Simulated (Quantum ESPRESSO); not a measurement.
# CeSb: magnetism against a distortion at fixed volume

Wanted: the trend of the moments of CeSb with a distortion at fixed volume.

Program: Quantum ESPRESSO 7.5. Level of theory: PBE; plane waves with SSSP 1.3 efficiency PBE potentials, no spin-orbit coupling. Results are calculated unless marked as measured.

The database entry behind the starting cell differs from later determinations by our own check (about 0.3 % short), so it need not match the best structure at ambient conditions.

## 1. The structure

It takes space group Fm-3m (No. 225, cubic). Conventional cell: a = 6.399 Å, b = 6.399 Å, c = 6.399 Å, α = 90.00°, β = 90.00°, γ = 90.00°. Ce has 6 Sb at 3.20 Å nearest. Sb has 6 Ce at 3.20 Å nearest. Farther neighbours are not listed.

The cell comes from the Crystallography Open Database.

## 2. Factor along z 0.92, ferro +

Lengths along Cartesian z scale by the factor and those normal to it by its inverse root. Atoms keep their fractional places. Seeded atoms are those given a starting moment.

The input, pw.in:

```
&CONTROL
  calculation = 'scf'
  prefix = 'pwscf'
  outdir = './tmp'
  pseudo_dir = './pseudo'
  disk_io = 'nowf'
  tprnfor = .true.
  tstress = .true.
/
&SYSTEM
  ibrav = 0
  celldm(1) = 8
  nat = 2
  ntyp = 2
  ecutwfc = 50
  ecutrho = 400
  nbnd = 21
  occupations = 'smearing'
  smearing = 'fd'
  degauss = 0.00999582
  nspin = 2
  starting_magnetization(1) = 0.0833
  starting_magnetization(2) = 0
/
&ELECTRONS
  conv_thr = 4d-09
  electron_maxstep = 150
  mixing_beta = 0.3
/
ATOMIC_SPECIES
Ce    140.1160 Ce.paw.z_12.atompaw.wentzcovitch.v1.2.upf
Sb    121.7600 sb_pbe_v1.4.uspp.F.UPF
CELL_PARAMETERS alat
   0.0000000000000    0.7879471352300    0.6953105546101
   0.7879471352300    0.0000000000000    0.6953105546101
   0.7879471352300    0.7879471352300    0.0000000000000
ATOMIC_POSITIONS crystal
Ce      0.0000000000    0.0000000000    0.0000000000
Sb      0.5000000000    0.5000000000    0.5000000000
K_POINTS automatic
8 8 8 0 0 0
```

Run with:

```bash
$ OMP_NUM_THREADS=1 mpirun -n 4 pw.x -nk 4 -in pw.in > pw.out
```

What it wrote:

```text
Program PWSCF v.7.5 starts

     file Ce.paw.z_12.atompaw.wentzcovitch.v1.2.upf: wavefunction(s)  6S 0P 5D 0D 4F 0F renormalized
     Message from routine setup:
     using ibrav=0 with symmetry is DISCOURAGED, use correct ibrav instead

     K-points division:     npool     =       4
     Subspace diagonalization in iterative solution of the eigenvalue problem:

     bravais-lattice index     =            0
     lattice parameter (alat)  =       8.0000  a.u.
     unit-cell volume          =     442.0516 (a.u.)^3
     number of atoms/cell      =            2
     number of atomic types    =            2
     number of electrons       =        27.00
     number of Kohn-Sham states=           21
     kinetic-energy cutoff     =      50.0000  Ry
     charge density cutoff     =     400.0000  Ry
     scf convergence threshold =      4.0E-09
     mixing beta               =       0.3000
     number of iterations used =            8  plain     mixing
     Exchange-correlation=  SLA  PW   PBX  PBC
                           (   1   4   3   4   0   0   0)

     celldm(1)=   8.000000  celldm(2)=   0.000000  celldm(3)=   0.000000
     celldm(4)=   0.000000  celldm(5)=   0.000000  celldm(6)=   0.000000

     crystal axes: (cart. coord. in units of alat)
               a(1) = (   0.000000   0.787947   0.695311 )
               a(2) = (   0.787947   0.000000   0.695311 )
               a(3) = (   0.787947   0.787947   0.000000 )

     reciprocal axes: (cart. coord. in units 2 pi/alat)
               b(1) = ( -0.634560  0.634560  0.719103 )
               b(2) = (  0.634560 -0.634560  0.719103 )
               b(3) = (  0.634560  0.634560 -0.719103 )

     PseudoPot. # 1 for Ce read from file:
     Ce.paw.z_12.atompaw.wentzcovitch.v1.2.upf
     Pseudo is Projector augmented-wave + core cor, Zval = 12.0

     PseudoPot. # 2 for Sb read from file:
     sb_pbe_v1.4.uspp.F.UPF
     Pseudo is Ultrasoft + core correction, Zval = 15.0

     atomic species   valence    mass     pseudopotential
     Ce               12.00   140.11600     Ce( 1.00)
     Sb               15.00   121.76000     Sb( 1.00)

     Starting magnetic structure
     atomic species   magnetization
     Ce              0.083
     Sb              0.000

     16 Sym. Ops., with inversion, found

   Cartesian axes

     site n.     atom                  positions (alat units)
         1        Ce     tau(   1) = (   0.0000000   0.0000000   0.0000000  )
         2        Sb     tau(   2) = (   0.7879471   0.7879471   0.6953106  )

     number of k points=    59  Fermi-Dirac smearing, width (Ry)=  0.0100
                       cart. coord. in units 2pi/alat
        k(    1) = (   0.0000000   0.0000000   0.0000000), wk =   0.0019531
        k(    2) = (   0.0793200   0.0793200  -0.0898879), wk =   0.0156250
        k(    3) = (   0.1586401   0.1586401  -0.1797758), wk =   0.0156250
        k(    4) = (   0.2379601   0.2379601  -0.2696637), wk =   0.0156250
        k(    5) = (  -0.3172802  -0.3172802   0.3595516), wk =   0.0078125
        [... 54 further k-points ...]

     Dense  grid:    59867 G-vectors     FFT dimensions: (  54,  54,  60)

     Smooth grid:    21033 G-vectors     FFT dimensions: (  40,  40,  45)

     Check: negative core charge=   -0.000001
     Generating pointlists ...
     new r_m :   0.2868 (alat units)  2.2945 (a.u.) for type    1
     new r_m :   0.2868 (alat units)  2.2945 (a.u.) for type    2

     Initial potential from superposition of free atoms

     starting charge      25.9930, renormalised to      27.0000
     Starting wfcs are   41 randomized atomic wfcs
     Checking if some PAW data can be deallocated...

     Self-consistent Calculation

     iteration #  1     ecut=    50.00 Ry     beta= 0.30
     Davidson diagonalization with overlap
     ethr =  1.00E-02,  avg # of iterations =  2.0

     total energy              =    -667.08612871 Ry
     estimated scf accuracy    <       0.54685543 Ry

     total magnetization       =     0.47 Bohr mag/cell
     absolute magnetization    =     0.53 Bohr mag/cell

     iteration #  2     ecut=    50.00 Ry     beta= 0.30
     Davidson diagonalization with overlap
     ethr =  2.03E-03,  avg # of iterations =  2.2

     total energy              =    -667.07835788 Ry
     estimated scf accuracy    <       0.31339517 Ry

     total magnetization       =     1.19 Bohr mag/cell
     absolute magnetization    =     1.26 Bohr mag/cell

     [... further iterations left out ...]

     iteration # 18     ecut=    50.00 Ry     beta= 0.30
     Davidson diagonalization with overlap
     ethr =  1.83E-11,  avg # of iterations =  6.1

     negative rho (up, down):  0.000E+00 4.174E-04

     total energy              =    -667.13852241 Ry
     estimated scf accuracy    <       0.00000004 Ry

     total magnetization       =     0.79 Bohr mag/cell
     absolute magnetization    =     0.85 Bohr mag/cell

     iteration # 19     ecut=    50.00 Ry     beta= 0.30
     Davidson diagonalization with overlap
     ethr =  1.83E-11,  avg # of iterations =  3.9

     negative rho (up, down):  0.000E+00 4.175E-04

     Magnetic moment per site  (integrated on atomic sphere of radius R)
     atom   1 (R=0.287)  charge=  9.0049  magn=  0.7473
     atom   2 (R=0.287)  charge= 12.9848  magn= -0.0260

     End of self-consistent calculation

     Number of k-points >= 100: set verbosity='high' to print the bands.

     the Fermi energy is    10.6170 ev

!    total energy              =    -667.13852242 Ry
     estimated scf accuracy    <          3.7E-09 Ry
     smearing contrib. (-TS)   =      -0.02527989 Ry
     internal energy E=F+TS    =    -667.11324253 Ry

     The total energy is F=E-TS. E is the sum of the following terms:
     one-electron contribution =     -97.60729100 Ry
     hartree contribution      =      64.72717459 Ry
     xc contribution           =     -57.89088166 Ry
     ewald contribution        =    -171.45793358 Ry
     one-center paw contrib.   =    -404.88431088 Ry

     total magnetization       =     0.79 Bohr mag/cell
     absolute magnetization    =     0.85 Bohr mag/cell

     convergence has been achieved in  19 iterations

     negative rho (up, down):  0.000E+00 4.175E-04

     Forces acting on atoms (cartesian axes, Ry/au):

     atom    1 type  1   force =     0.00000000    0.00000000    0.00000000
     atom    2 type  2   force =     0.00000000    0.00000000    0.00000000

     Total force =     0.000000     Total SCF correction =     0.000000

     Computing stress (Cartesian axis) and pressure

     negative rho (up, down):  0.000E+00 4.175E-04
          total   stress  (Ry/bohr**3)                   (kbar)     P=       25.44
  -0.00029479   0.00000000   0.00000000          -43.37        0.00        0.00
   0.00000000  -0.00029479  -0.00000000            0.00      -43.37       -0.00
   0.00000000  -0.00000000   0.00110832            0.00       -0.00      163.04

=------------------------------------------------------------------------------=
   JOB DONE.
=------------------------------------------------------------------------------=
```

Elapsed: 3.6 min, on 4 MPI ranks of Arm Neoverse N1, shared host; peak memory 0.98 GiB.

Spin moment in the atom's sphere by atom:

| atom | spin moment in the atom's sphere (μB) |
| --- | --- |
| Ce1 | 0.747 |
| Sb2 | -0.026 |

This step gave:

```
smearing term TS       : 0.3440 eV
pressure               : 2.544 GPa
magnetization          : 0.789 μB
absolute magnetization : 0.854 μB
final state            : ferromagnetic
```

## 3. Factor along z 0.92, antiferro q=(0,1/2,1/2) +-

The wavevector q is in fractions of the reciprocal vectors of the crystal's primitive cell, as the cells of these inputs are built from it; moments change sign between cells as cos(2π q·R).

The input, pw.in:

```
&CONTROL
  calculation = 'scf'
  prefix = 'pwscf'
  outdir = './tmp'
  pseudo_dir = './pseudo'
  disk_io = 'nowf'
  tprnfor = .true.
  tstress = .true.
/
&SYSTEM
  ibrav = 0
  celldm(1) = 8
  nat = 4
  ntyp = 3
  ecutwfc = 50
  ecutrho = 400
  nbnd = 36
  occupations = 'smearing'
  smearing = 'fd'
  degauss = 0.00999582
  nspin = 2
  starting_magnetization(1) = 0.0833
  starting_magnetization(2) = -0.0833
  starting_magnetization(3) = 0
/
&ELECTRONS
  conv_thr = 8d-09
  electron_maxstep = 150
  mixing_beta = 0.3
/
ATOMIC_SPECIES
Ce1   140.1160 Ce.paw.z_12.atompaw.wentzcovitch.v1.2.upf
Ce2   140.1160 Ce.paw.z_12.atompaw.wentzcovitch.v1.2.upf
Sb    121.7600 sb_pbe_v1.4.uspp.F.UPF
CELL_PARAMETERS alat
   0.0000000000000    0.7879471352300    0.6953105546101
   1.5758942704599    0.0000000000000    1.3906211092202
   1.5758942704599    0.7879471352300    0.6953105546101
ATOMIC_POSITIONS crystal
Ce1     0.0000000000    0.0000000000    0.0000000000
Ce2     0.0000000000    0.5000000000    0.0000000000
Sb      0.5000000000    0.0000000000    0.5000000000
Sb      0.5000000000    0.5000000000    0.5000000000
K_POINTS automatic
8 4 8 0 0 0
```

What it wrote:

```text
     [... lines left out ...]
Program PWSCF v.7.5 starts
     [... lines left out ...]
     number of atoms/cell      =            4
     [... lines left out ...]
     number of electrons       =        54.00
     number of Kohn-Sham states=           36
     kinetic-energy cutoff     =      50.0000  Ry
     charge density cutoff     =     400.0000  Ry
     scf convergence threshold =      8.0E-09
     [... lines left out ...]
      8 Sym. Ops., with inversion, found
     [... lines left out ...]
     number of k points=    55  Fermi-Dirac smearing, width (Ry)=  0.0100
     [... lines left out ...]
     iteration # 45     ecut=    50.00 Ry     beta= 0.30
     [... lines left out ...]
[key lines of the parts left out:]
total energy              =   -1334.27650167 Ry
total magnetization       =     0.01 Bohr mag/cell
```

It took 36 min on 4 MPI ranks; peak memory 2 GiB.

Residual by cycle:

cycle, log10 residual and a bar from the least value:
```
        1        2.0 ###########################
        5        2.5 ##############################
        9        1.2 #######################
       13        0.8 #####################
       17        2.4 #############################
       21        0.4 ###################
       24        0.1 #################
       28       -1.2 ###########
       32       -0.6 ##############
       36       -1.8 #######
       40       -3.0 #
       44       -3.2
```

The run was cut off at its time limit.

After 44 cycles the residual stands at 6.0e-4.

## 4. Factor along z 0.92, no spin polarisation

The input, pw.in:

```
&CONTROL
  calculation = 'scf'
  prefix = 'pwscf'
  outdir = './tmp'
  pseudo_dir = './pseudo'
  disk_io = 'nowf'
  tprnfor = .true.
  tstress = .true.
/
&SYSTEM
  ibrav = 0
  celldm(1) = 8
  nat = 2
  ntyp = 2
  ecutwfc = 50
  ecutrho = 400
  nbnd = 20
  occupations = 'smearing'
  smearing = 'fd'
  degauss = 0.00999582
/
&ELECTRONS
  conv_thr = 4d-09
  electron_maxstep = 150
  mixing_beta = 0.3
/
ATOMIC_SPECIES
Ce    140.1160 Ce.paw.z_12.atompaw.wentzcovitch.v1.2.upf
Sb    121.7600 sb_pbe_v1.4.uspp.F.UPF
CELL_PARAMETERS alat
   0.0000000000000    0.7879471352300    0.6953105546101
   0.7879471352300    0.0000000000000    0.6953105546101
   0.7879471352300    0.7879471352300    0.0000000000000
ATOMIC_POSITIONS crystal
Ce      0.0000000000    0.0000000000    0.0000000000
Sb      0.5000000000    0.5000000000    0.5000000000
K_POINTS automatic
8 8 8 0 0 0
```

What it wrote:

```text
     [... lines left out ...]
Program PWSCF v.7.5 starts
     [... lines left out ...]
     number of atoms/cell      =            2
     [... lines left out ...]
     number of electrons       =        27.00
     number of Kohn-Sham states=           20
     kinetic-energy cutoff     =      50.0000  Ry
     charge density cutoff     =     400.0000  Ry
     scf convergence threshold =      4.0E-09
     [... lines left out ...]
     16 Sym. Ops., with inversion, found
     [... lines left out ...]
     number of k points=    59  Fermi-Dirac smearing, width (Ry)=  0.0100
     [... lines left out ...]
     iteration # 18     ecut=    50.00 Ry     beta= 0.30
     [... lines left out ...]
     the Fermi energy is    10.6439 ev
!    total energy              =    -667.13693571 Ry
     estimated scf accuracy    <          2.0E-09 Ry
     smearing contrib. (-TS)   =      -0.02845679 Ry
     [... lines left out ...]
     convergence has been achieved in  18 iterations
     [... lines left out ...]
     Total force =     0.000000     Total SCF correction =     0.000000
     [... lines left out ...]
          total   stress  (Ry/bohr**3)                   (kbar)     P=       21.71
     [... lines left out ...]
```

Elapsed: 98 s, on 4 MPI ranks; peak memory 0.89 GiB; 6.1 min of CPU time.

Read from the output:

```yaml
smearing_term_ts: 0.3872 eV
pressure: 2.171 GPa
final_state: non-magnetic (no spin polarisation)
```

## 5. Factor along z 1.04, no spin polarisation

pw.in, as its differences from that of step 4:

```diff
@@ -30,5 +30,5 @@
 CELL_PARAMETERS alat
-   0.0000000000000    0.7879471352300    0.6953105546101
-   0.7879471352300    0.0000000000000    0.6953105546101
-   0.7879471352300    0.7879471352300    0.0000000000000
+   0.0000000000000    0.7410957537543    0.7860032356462
+   0.7410957537543    0.0000000000000    0.7860032356462
+   0.7410957537543    0.7410957537543    0.0000000000000
 ATOMIC_POSITIONS crystal
```

What it wrote:

```text
     [... lines left out ...]
Program PWSCF v.7.5 starts
     [... lines left out ...]
     number of atoms/cell      =            2
     [... lines left out ...]
     number of electrons       =        27.00
     number of Kohn-Sham states=           20
     kinetic-energy cutoff     =      50.0000  Ry
     charge density cutoff     =     400.0000  Ry
     scf convergence threshold =      4.0E-09
     [... lines left out ...]
     16 Sym. Ops., with inversion, found
     [... lines left out ...]
     number of k points=    59  Fermi-Dirac smearing, width (Ry)=  0.0100
     [... lines left out ...]
     iteration # 15     ecut=    50.00 Ry     beta= 0.30
     [... lines left out ...]
     the Fermi energy is    10.6110 ev
!    total energy              =    -667.15633491 Ry
     estimated scf accuracy    <          8.3E-10 Ry
     smearing contrib. (-TS)   =      -0.02880467 Ry
     [... lines left out ...]
     convergence has been achieved in  15 iterations
     [... lines left out ...]
     Total force =     0.000000     Total SCF correction =     0.000000
     [... lines left out ...]
          total   stress  (Ry/bohr**3)                   (kbar)     P=        0.97
     [... lines left out ...]
```

Wall time 2 min (4 MPI ranks); peak memory 0.88 GiB.

This step gave:

* smearing term TS: 0.3919 eV
* pressure: 0.0971 GPa
* final state: non-magnetic (no spin polarisation)

## 6. Trends

The runs not shown differ from these in the moved quantity alone.

States, by row:

| tetragonal | ferro + | antiferro q=(0,1/2,1/2) +- | no spin polarisation |
| --- | --- | --- | --- |
| 0.92 | ferromagnetic | - | non-magnetic |
| 0.96 | ferromagnetic | - | non-magnetic |
| 1 | ferromagnetic | - | non-magnetic |
| 1.04 | ferromagnetic | - | non-magnetic |
| 1.08 | ferromagnetic | - | - |

The largest site moment by tetragonal:

| tetragonal (factor) | largest site moment (μB) |
| --- | --- |
| 0.9200 | 0.747 |
| 0.9600 | 0.769 |
| 1.0000 | 0.780 |
| 1.0400 | 0.773 |
| 1.0800 | 0.757 |

Table of energy less that of the parallel start by tetragonal:

| tetragonal (factor) | energy less that of the parallel start (meV a seeded atom) |
| --- | --- |
| 0.9200 | 21.6 |
| 0.9600 | 23.3 |
| 1.0000 | 23.9 |
| 1.0400 | 23.4 |
| 1.0800 | - |

Energy over the lowest against tetragonal; values in meV an atom:

| tetragonal (factor) | ferro + | no spin polarisation |
| --- | --- | --- |
| 0.9200 | 161 | 172 |
| 0.9600 | 35.3 | 47.0 |
| 1.0000 | 0 | 11.9 |
| 1.0400 | 28.3 | 40.0 |
| 1.0800 | 104 | - |

## 7. Summary of results

```
moment, parallel start       : 0.747 to 0.780 μB
states met from these starts : ferromagnetic
```

The moment of the parallel start goes from 0.747 μB at 0.92 to 0.757 μB at 1.08, by way of 0.780 μB. The net moment of the cell goes from 0.789 to 0.791 μB. The radius of the spheres follows the nearest distance, so part of the change of the site moments is the spheres'. No run of the start antiferro q=(0,1/2,1/2) +- finished, so no opposed order was had. Dashes mark runs that did not finish or were not started for lack of time. Open 4f shells have many stationary orbital fillings, so the state need not be the lowest, and spin-only moments miss the orbital part. Without a U the 4f states are treated as itinerant, which they seldom are. Energies are free energies at an electronic temperature of 1580 K, which lowers moments and differences where the moments are itinerant.

[Logs and program files are shortened in this print: banners, set-up blocks, solver, clock and traceback lines can be left out without a mark of their own.]

[Logs are printed without paths, hosts, clocks, repeated set-up lines and the standing remarks that a program may print on its own settings, such as how far it seeks lower states.]

[Hosts, paths, dates, database ids (printed as entryN), source tags and the programs' standing remarks are cut or masked in the printed files.]

[Where a cell is said to come from a database of computed structures, the database is the Materials Project.]
